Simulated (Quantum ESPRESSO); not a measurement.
# Monolayer T-CdI2: surface electronic structure, part 2 of 4

Wanted: the bands by layer, the work function or ionisation potential, and valence spectra of monolayer T-CdI2. Spin–orbit coupling is left out of the bands unless a step names it.

Quantum ESPRESSO 7.5; DFT, PBEsol, plane waves, ultrasoft GBRV pseudopotentials, scalar-relativistic.

So far, gap on the k-mesh (eV): step 2 (relaxation) 2.48.

## 3. Self-consistent run

The self-consistent run comes first.

scf.in

```
&control
  calculation = 'scf'
  prefix = 'pes'
  outdir = './tmp'
  pseudo_dir = './pp'
  tprnfor = .true.
/
&system
  ibrav = 0
  nat = 3
  ntyp = 2
  ecutwfc = 40.0
  ecutrho = 200.0
  occupations = 'smearing'
  nbnd = 21
  smearing = 'fd'
  degauss = 0.00147
/
&electrons
  conv_thr = 1.8e-08
  mixing_beta = 0.3
  electron_maxstep = 120
  mixing_mode = 'local-TF'
/
ATOMIC_SPECIES
I 126.9045 i_pbesol_v1.uspp.F.UPF
Cd 112.4140 cd_pbesol_v1.uspp.F.UPF
CELL_PARAMETERS angstrom
 4.244000150 0.000000000 0.000000000
 -2.122000080 3.675410230 0.000000000
 0.000000000 0.000000000 18.418527770
ATOMIC_POSITIONS crystal
I 0.333333330 0.666666670 0.591561560
Cd 0.000000000 0.000000000 0.500000000
I 0.666666670 0.333333330 0.408438440
K_POINTS automatic
6 6 1 0 0 0
```

Run with:

```
$ OMP_NUM_THREADS=1 mpirun -n 4 pw.x -nk 4 -in scf.in > scf.out
```

Output:

```text
[banner, memory and clock lines left out]
Program PWSCF v.7.5 starts

          URL

     Message from routine setup:
     using ibrav=0 with symmetry is DISCOURAGED, use correct ibrav instead

     G-vector sticks info

     bravais-lattice index     =            0
     lattice parameter (alat)  =       8.0200  a.u.
     unit-cell volume          =    1938.7987 (a.u.)^3
     number of atoms/cell      =            3
     number of atomic types    =            2
     number of electrons       =        26.00
     number of Kohn-Sham states=           21
     kinetic-energy cutoff     =      40.0000  Ry
     charge density cutoff     =     200.0000  Ry
     scf convergence threshold =      1.8E-08
     mixing beta               =       0.3000
     number of iterations used =            8  local-TF  mixing
     Exchange-correlation= SLA  PW   PSX  PSC
                           (   1   4  10   8   0   0   0)

     celldm(1)=   8.019998  celldm(2)=   0.000000  celldm(3)=   0.000000
     celldm(4)=   0.000000  celldm(5)=   0.000000  celldm(6)=   0.000000

     crystal axes: (cart. coord. in units of alat)
               a(1) = (   1.000000   0.000000   0.000000 )
               a(2) = (  -0.500000   0.866025   0.000000 )
               a(3) = (   0.000000   0.000000   4.339898 )

     reciprocal axes: (cart. coord. in units 2 pi/alat)
               b(1) = (  1.000000  0.577351 -0.000000 )
               b(2) = (  0.000000  1.154701  0.000000 )
               b(3) = (  0.000000 -0.000000  0.230420 )

     PseudoPot. # 1 for I  read from file:
     ./pp/i_pbesol_v1.uspp.F.UPF
     Pseudo is Ultrasoft + core correction, Zval =  7.0
     Generated by new atomic code, or converted to UPF format
     Using radial grid of  893 points,  6 beta functions with:
                l(1) =   0
                l(2) =   0
                l(3) =   1
                l(4) =   1
                l(5) =   2
                l(6) =   2
     Q(r) pseudized with  8 coefficients,  rinner =    1.500   1.500   1.500
                                                       1.500   1.500

     PseudoPot. # 2 for Cd read from file:
     ./pp/cd_pbesol_v1.uspp.F.UPF
     Pseudo is Ultrasoft + core correction, Zval = 12.0
     Generated by new atomic code, or converted to UPF format
     Using radial grid of  889 points,  6 beta functions with:
                l(1) =   0
                l(2) =   0
                l(3) =   1
                l(4) =   1
                l(5) =   2
                l(6) =   2
     Q(r) pseudized with  6 coefficients,  rinner =    1.000   1.000   1.000
                                                       1.000   1.000

     atomic species   valence    mass     pseudopotential
     I                 7.00   126.90450     I ( 1.00)
     Cd               12.00   112.41400     Cd( 1.00)

     12 Sym. Ops., with inversion, found

   Cartesian axes

     site n.     atom                  positions (alat units)
         1        I      tau(   1) = (  -0.0000000   0.5773500   2.5673168  )
         2        Cd     tau(   2) = (   0.0000000   0.0000000   2.1699490  )
         3        I      tau(   3) = (   0.5000000   0.2886750   1.7725812  )

     number of k points=     7  Fermi-Dirac smearing, width (Ry)=  0.0015
                       cart. coord. in units 2pi/alat
        k(    1) = (   0.0000000   0.0000000   0.0000000), wk =   0.0555556
        k(    2) = (   0.0000000   0.1924502   0.0000000), wk =   0.3333333
        k(    3) = (   0.0000000   0.3849004   0.0000000), wk =   0.3333333
        k(    4) = (   0.0000000  -0.5773505   0.0000000), wk =   0.1666667
        k(    5) = (   0.1666667   0.2886753   0.0000000), wk =   0.3333333
        k(    6) = (   0.1666667   0.4811254   0.0000000), wk =   0.6666667
        k(    7) = (   0.3333333   0.5773505   0.0000000), wk =   0.1111111

     Dense  grid:    92509 G-vectors     FFT dimensions: (  40,  40, 160)

     Smooth grid:    66063 G-vectors     FFT dimensions: (  36,  36, 144)

     Check: negative core charge=   -0.000002

     Initial potential from superposition of free atoms

     starting charge      25.4998, renormalised to      26.0000

     negative rho (up, down):  2.114E-02 0.000E+00
     Starting wfcs are   17 randomized atomic wfcs +    4 random wfcs

     per-process dynamical memory:    67.7 Mb

     Self-consistent Calculation

     iteration #  1     ecut=    40.00 Ry     beta= 0.30
     Davidson diagonalization with overlap
     ethr =  1.00E-02,  avg # of iterations =  8.7

     Threshold (ethr) on eigenvalues was too large:
     Diagonalizing with lowered threshold

     Davidson diagonalization with overlap
     ethr =  9.86E-05,  avg # of iterations =  5.7

     negative rho (up, down):  2.059E-02 0.000E+00

     total energy              =    -244.86670685 Ry
     estimated scf accuracy    <       0.02844336 Ry

     iteration #  2     ecut=    40.00 Ry     beta= 0.30
     Davidson diagonalization with overlap
     ethr =  1.09E-04,  avg # of iterations =  1.0

     negative rho (up, down):  1.991E-02 0.000E+00

     total energy              =    -244.85893784 Ry
     estimated scf accuracy    <       0.01801485 Ry

     iteration #  3     ecut=    40.00 Ry     beta= 0.30
     Davidson diagonalization with overlap
     ethr =  6.93E-05,  avg # of iterations =  2.0

     negative rho (up, down):  2.044E-02 0.000E+00

     total energy              =    -244.86185551 Ry
     estimated scf accuracy    <       0.00058695 Ry

     iteration #  4     ecut=    40.00 Ry     beta= 0.30
     Davidson diagonalization with overlap
     ethr =  2.26E-06,  avg # of iterations =  7.7

     negative rho (up, down):  2.100E-02 0.000E+00

     total energy              =    -244.86184735 Ry
     estimated scf accuracy    <       0.00024092 Ry

     iteration #  5     ecut=    40.00 Ry     beta= 0.30
     Davidson diagonalization with overlap
     ethr =  9.27E-07,  avg # of iterations =  2.4

     negative rho (up, down):  2.090E-02 0.000E+00

     total energy              =    -244.86186211 Ry
     estimated scf accuracy    <       0.00007360 Ry

     iteration #  6     ecut=    40.00 Ry     beta= 0.30
     Davidson diagonalization with overlap
     ethr =  2.83E-07,  avg # of iterations =  1.3

     negative rho (up, down):  2.056E-02 0.000E+00

     total energy              =    -244.86186136 Ry
     estimated scf accuracy    <       0.00005400 Ry

     iteration #  7     ecut=    40.00 Ry     beta= 0.30
     Davidson diagonalization with overlap
     ethr =  2.08E-07,  avg # of iterations =  3.6

     negative rho (up, down):  2.061E-02 0.000E+00

     total energy              =    -244.86186799 Ry
     estimated scf accuracy    <       0.00002098 Ry

     iteration #  8     ecut=    40.00 Ry     beta= 0.30
     Davidson diagonalization with overlap
     ethr =  8.07E-08,  avg # of iterations =  1.3

     negative rho (up, down):  2.095E-02 0.000E+00

     total energy              =    -244.86186543 Ry
     estimated scf accuracy    <       0.00001224 Ry

     iteration #  9     ecut=    40.00 Ry     beta= 0.30
     Davidson diagonalization with overlap
     ethr =  4.71E-08,  avg # of iterations =  2.0

     negative rho (up, down):  2.088E-02 0.000E+00

     total energy              =    -244.86186808 Ry
     estimated scf accuracy    <       0.00000046 Ry

     iteration # 10     ecut=    40.00 Ry     beta= 0.30
     Davidson diagonalization with overlap
     ethr =  1.78E-09,  avg # of iterations =  4.9

     negative rho (up, down):  2.091E-02 0.000E+00

     total energy              =    -244.86186847 Ry
     estimated scf accuracy    <       0.00000021 Ry

     iteration # 11     ecut=    40.00 Ry     beta= 0.30
     Davidson diagonalization with overlap
     ethr =  7.97E-10,  avg # of iterations =  2.0

     negative rho (up, down):  2.094E-02 0.000E+00

     total energy              =    -244.86186847 Ry
     estimated scf accuracy    <       0.00000004 Ry

     iteration # 12     ecut=    40.00 Ry     beta= 0.30
     Davidson diagonalization with overlap
     ethr =  1.54E-10,  avg # of iterations =  1.9

     negative rho (up, down):  2.095E-02 0.000E+00

     End of self-consistent calculation

          k = 0.0000 0.0000 0.0000 (  8171 PWs)   bands (ev):

   -14.5625 -14.0092 -10.0001 -10.0001  -9.8688  -9.7836  -9.7836  -5.8447
    -3.3404  -2.8417  -2.8417  -2.5202  -2.5202   0.3771   1.8603   3.1627
     3.4001   3.6894   3.6894   4.2767   5.4094

          k = 0.0000 0.1925 0.0000 (  8254 PWs)   bands (ev):

   -14.4325 -13.9785  -9.9803  -9.9400  -9.8408  -9.7905  -9.7788  -5.8486
    -3.8272  -3.2537  -3.1928  -3.1874  -2.5282   0.8882   2.5235   3.2060
     3.5584   3.7543   4.1150   4.7628   5.1326

          k = 0.0000 0.3849 0.0000 (  8286 PWs)   bands (ev):

   -14.1401 -13.9219  -9.9599  -9.8765  -9.7861  -9.7460  -9.7189  -6.1259
    -5.0059  -3.9989  -3.7154  -3.0023  -2.6412   0.3753   2.6317   3.6731
     4.2560   4.4810   4.4821   4.9022   5.3433

          k = 0.0000-0.5774 0.0000 (  8294 PWs)   bands (ev):

   -13.9546 -13.9155  -9.9591  -9.8876  -9.7722  -9.7182  -9.6096  -6.4278
    -5.4876  -4.0522  -3.9394  -2.9451  -2.7048  -0.0386   2.5292   3.7772
     3.8257   4.4507   5.6793   5.6985   5.9721

          k = 0.1667 0.2887 0.0000 (  8270 PWs)   bands (ev):

   -14.2198 -13.9341  -9.9535  -9.8612  -9.8102  -9.7710  -9.7575  -5.9821
    -4.5008  -4.2683  -3.4171  -3.0859  -2.8521   0.9004   3.2907   3.3092
     3.8925   4.2343   4.6290   4.8924   5.1197

          k = 0.1667 0.4811 0.0000 (  8297 PWs)   bands (ev):

   -13.9751 -13.8982  -9.9171  -9.8537  -9.7745  -9.7372  -9.6704  -6.3043
    -5.2116  -4.4516  -4.0426  -3.1587  -2.8659   0.5138   3.2849   3.7420
     4.2998   4.4214   5.1410   5.7339   5.9941

          k = 0.3333 0.5774 0.0000 (  8268 PWs)   bands (ev):

   -13.8882 -13.8882  -9.8258  -9.8258  -9.7552  -9.7399  -9.7399  -6.3173
    -4.9197  -4.9197  -4.5938  -3.0871  -3.0871   0.6748   3.6730   3.6730
     5.1510   5.3374   5.7221   5.8536   5.8536

     the Fermi energy is    -1.6647 ev

!    total energy              =    -244.86186845 Ry
     estimated scf accuracy    <       0.00000001 Ry
     smearing contrib. (-TS)   =       0.00000000 Ry
     internal energy E=F+TS    =    -244.86186845 Ry

     The total energy is F=E-TS. E is the sum of the following terms:
     one-electron contribution =    -523.88732696 Ry
     hartree contribution      =     272.31679182 Ry
     xc contribution           =    -134.81732909 Ry
     ewald contribution        =     141.52599578 Ry

     convergence has been achieved in  12 iterations

     negative rho (up, down):  2.095E-02 0.000E+00

     Forces acting on atoms (cartesian axes, Ry/au):

     atom    1 type  1   force =     0.00000000   -0.00000000    0.00199714
     atom    2 type  2   force =     0.00000000    0.00000000    0.00000000
     atom    3 type  1   force =     0.00000000   -0.00000000   -0.00199714

     Total force =     0.002824     Total SCF correction =     0.000097

     XML data file, charge density, pseudopotentials, collected wavefunctions

                                        0.00s GPU  (     111 calls)
```

The job ended after 24 s (4 MPI ranks of Intel Xeon at 2.70GHz, shared host).

Numbers from this step:

```yaml
free_energy: -3331.5154 eV
```

## 4. Planar potential and vacuum level

pp.x writes the bare plus Hartree potential and average.x takes its planar mean, whose flat part in the vacuum is the vacuum level.

pp.in

```
&inputpp
  prefix = 'pes'
  outdir = './tmp'
  filplot = 'v.dat'
  plot_num = 11
/
```

average.in

```
1
v.dat
1.0
400
3
3.779
```

Run with:

```
$ OMP_NUM_THREADS=1 pp.x -in pp.in > pp.out
$ OMP_NUM_THREADS=1 average.x < average.in > average.out
```

Output:

```text
[banner, memory and clock lines left out]
Program POST-PROC v.7.5 starts

          URL

     ./tmp/pes.save/

     IMPORTANT: XC functional enforced from input :
     Exchange-correlation= PBESOL
                           (   1   4  10   8   0   0   0)
     Any further DFT definition will be discarded
     Please, verify this is what you really want

     G-vector sticks info

     Check: negative core charge=   -0.000002

     negative rho (up, down):  2.095E-02 0.000E+00

     Calling punch_plot, plot_num =  11
     Writing data to file  v.dat
     Message from routine chdens:
     namelist plot not found or invalid, exiting
```

Run time: 4 s. Hardware: 1 MPI rank.

This step gave:

- ionisation potential, upper face: 6.339 eV
- upper vacuum level less the lowest empty level (Kohn–Sham affinity): 3.857 eV
- ionisation potential, lower face: 6.339 eV

From the valence-band maximum. Planar mean, electrostatic potential against z:

z (Å), planar mean, electrostatic potential (eV) and a bar from the least value:
```
      0.0        6.3 ##############################
      0.5        6.3 ##############################
      1.0        6.3 ##############################
      1.5        6.3 ##############################
      2.0        6.3 ##############################
      2.5        6.3 ##############################
      3.0        6.3 ##############################
      3.5        6.3 ##############################
      4.0        6.3 ##############################
      4.5        6.3 ##############################
      5.0        6.3 ##############################
      5.5        6.2 ##############################
      6.0        5.8 #############################
      6.5        3.8 #########################
      7.0       -3.8 ###########
      7.5      -10.1 
      8.0       -5.9 ########
      8.5       -1.5 ################
      9.0       -3.5 ############
      9.5       -3.2 ############
     10.0       -1.6 ################
     10.5       -7.1 #####
     11.0       -9.7 #
     11.5       -2.3 ##############
     12.0        4.4 ##########################
     12.5        5.9 #############################
     13.0        6.2 ##############################
     13.5        6.3 ##############################
     14.0        6.3 ##############################
     14.5        6.3 ##############################
     15.0        6.3 ##############################
     15.5        6.3 ##############################
     16.0        6.3 ##############################
     16.5        6.3 ##############################
     17.0        6.3 ##############################
     17.5        6.3 ##############################
     18.0        6.3 ##############################
```

(Continued in part 3 of 4.)

[Logs are printed without paths, hosts, clocks, repeated set-up lines and the standing remarks that a program may print on its own settings, such as how far it seeks lower states.]

[Hosts, paths, dates, database ids (printed as entryN), source tags and the programs' standing remarks are cut or masked in the printed files.]

[Maps of the electrostatic potential energy from the unnamed code leave out the sawtooth potential of an applied field or a dipole correction, so their vacuum need not be flat; work functions include it.]
